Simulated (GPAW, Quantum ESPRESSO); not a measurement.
Consider IrO2 (P4_2/mnm).

```
Ir O
1.0
     4.50510    0.00000    0.00000
     0.00000    4.50510    0.00000
     0.00000    0.00000    3.15860
Ir O
2 4
Direct
  0.50000 0.50000 0.50000
  0.00000 0.00000 0.00000
  0.80770 0.19230 0.50000
  0.69230 0.69230 0.00000
  0.19230 0.80770 0.50000
  0.30770 0.30770 0.00000
```

Absorber: atom 3, with 1 Ir at 1.96 Å and 2 Ir at 2.00 Å (distorted trigonal planar, site symmetry m2m). Method: Quantum ESPRESSO XSpectra, PBE, excited-electron core hole (neutral cell), 24-atom cell with 6.4 Å between holes, 5×5×5 k points, dipole transitions, Lorentzian half width 0.3 eV up to 4 eV, rising linearly to 2.5 eV at 25 eV, without spin-orbit coupling.

What does the O K edge look like?

Main maxima up to 24 eV above the zero (height): 2.5 eV (2.34) and 9.1 eV (1.49). A K edge sees empty p states; the first features are O p mixed into the empty d states of the Ir neighbours, and the broad ones above probably into the cations' higher empty bands. The total-energy difference is 538.54 eV. One term is added: -8.91 eV, since the hole is spin-paired here and a spin-polarised one costs that much less in the free atom (computed apart). The photon energy is then 529.63 eV. The functional leaves an error of a few eV in such absolute values.

The O K spectrum (energy from the energy zero of the input (xe0, at the border of filled and empty states); intensity scaled to a mean of 1 over the first 20 eV; the points at xe0, where the cut of filled states can leave a spike, are interpolated; polarised curves are means over the symmetry-equivalent atoms):

| E (eV) | isotropic | ε ⊥ c | ε ∥ c |
| --- | --- | --- | --- |
| -2.00 | 0.05 | 0.04 | 0.06 |
| -1.25 | 0.07 | 0.06 | 0.09 |
| -0.50 | 0.14 | 0.13 | 0.15 |
| 0.25 | 0.41 | 0.44 | 0.35 |
| 1.00 | 0.69 | 0.52 | 1.02 |
| 1.75 | 1.89 | 1.23 | 3.20 |
| 2.50 | 2.34 | 1.72 | 3.57 |
| 3.25 | 2.12 | 1.82 | 2.72 |
| 4.00 | 1.10 | 1.08 | 1.15 |
| 4.75 | 0.57 | 0.57 | 0.55 |
| 5.50 | 0.42 | 0.43 | 0.41 |
| 6.25 | 0.48 | 0.45 | 0.53 |
| 7.00 | 0.74 | 0.69 | 0.86 |
| 7.75 | 1.13 | 1.03 | 1.33 |
| 8.50 | 1.42 | 1.27 | 1.72 |
| 9.25 | 1.48 | 1.29 | 1.87 |
| 10.00 | 1.42 | 1.25 | 1.77 |
| 10.75 | 1.27 | 1.18 | 1.47 |
| 11.50 | 1.13 | 1.13 | 1.13 |
| 12.25 | 1.09 | 1.19 | 0.88 |
| 13.00 | 1.06 | 1.23 | 0.73 |
| 13.75 | 0.97 | 1.14 | 0.64 |
| 14.50 | 0.86 | 1.00 | 0.58 |
| 15.25 | 0.75 | 0.85 | 0.56 |
| 16.00 | 0.67 | 0.72 | 0.56 |
| 16.75 | 0.61 | 0.63 | 0.57 |
| 17.50 | 0.57 | 0.56 | 0.59 |
| 18.25 | 0.55 | 0.53 | 0.59 |
| 19.00 | 0.55 | 0.54 | 0.56 |
| 19.75 | 0.56 | 0.57 | 0.53 |
| 20.50 | 0.58 | 0.62 | 0.51 |
| 21.25 | 0.61 | 0.66 | 0.51 |
| 22.00 | 0.63 | 0.68 | 0.52 |
| 22.75 | 0.63 | 0.67 | 0.54 |
| 23.50 | 0.63 | 0.66 | 0.58 |
| 24.25 | 0.64 | 0.65 | 0.62 |
| 25.00 | 0.65 | 0.64 | 0.65 |
| 25.75 | 0.66 | 0.64 | 0.68 |
| 26.50 | 0.66 | 0.64 | 0.71 |
| 27.25 | 0.66 | 0.63 | 0.73 |
| 28.00 | 0.66 | 0.62 | 0.76 |
| 28.75 | 0.67 | 0.61 | 0.80 |
| 29.50 | 0.69 | 0.62 | 0.83 |
| 30.25 | 0.71 | 0.63 | 0.85 |
| 31.00 | 0.73 | 0.66 | 0.87 |
| 31.75 | 0.75 | 0.69 | 0.88 |

The unit cell's mesh shows no gap over 0.35 eV. That is right for a metallic compound; for a small-gap or correlated insulator it would be the fault of the functional or of the assumed magnetic order, and the hole would be screened too well. The holes are only 6.4 Å apart, so the shape is probably not converged with cell size; no larger cell was run here. The structure is a published determination, not relaxed.

Run times and hardware (PBE, IrO2, cutoff 50 Ry), on shared hosts:

| program | run | atoms | k-mesh | core hole | hardware | wall time |
| --- | --- | --- | --- | --- | --- | --- |
| Quantum ESPRESSO's pw.x | SCF | 6 | 6×6×8 | – | 4 MPI ranks of Arm Neoverse V1 | 40 s |
| Quantum ESPRESSO's pw.x | SCF | 24 | 5×5×5 | XCH | 4 MPI ranks of Arm Neoverse V1 | 10 min |
| Quantum ESPRESSO's xspectra.x | a stored spectrum broadened anew | 24 | 5×5×5 | XCH | 1 thread of Arm Neoverse V1 | 4.4 s |

Each time is that of one step. Some steps read the files of earlier runs, which need not all be listed here.

[Banner, clock and machine lines of the logs are left out without a mark of their own.]

[Logs are printed without paths, hosts, clocks, repeated set-up lines and the standing remarks that a program may print on its own settings, such as how far it seeks lower states.]

[Hosts, paths, dates, database ids (printed as entryN), source tags and the programs' standing remarks are cut or masked in the printed files.]

[Lists of maxima count a maximum above −3 eV only where it reaches 4 % of the highest in the window and stands out from its surroundings by 2 % of it (1.5 % where it reaches 55 %); shoulders and weaker maxima are passed over, and of the rest the first, up to two pre-edge ones and the few strongest are named.]

[This study's Quantum ESPRESSO runs used version 7.5.]
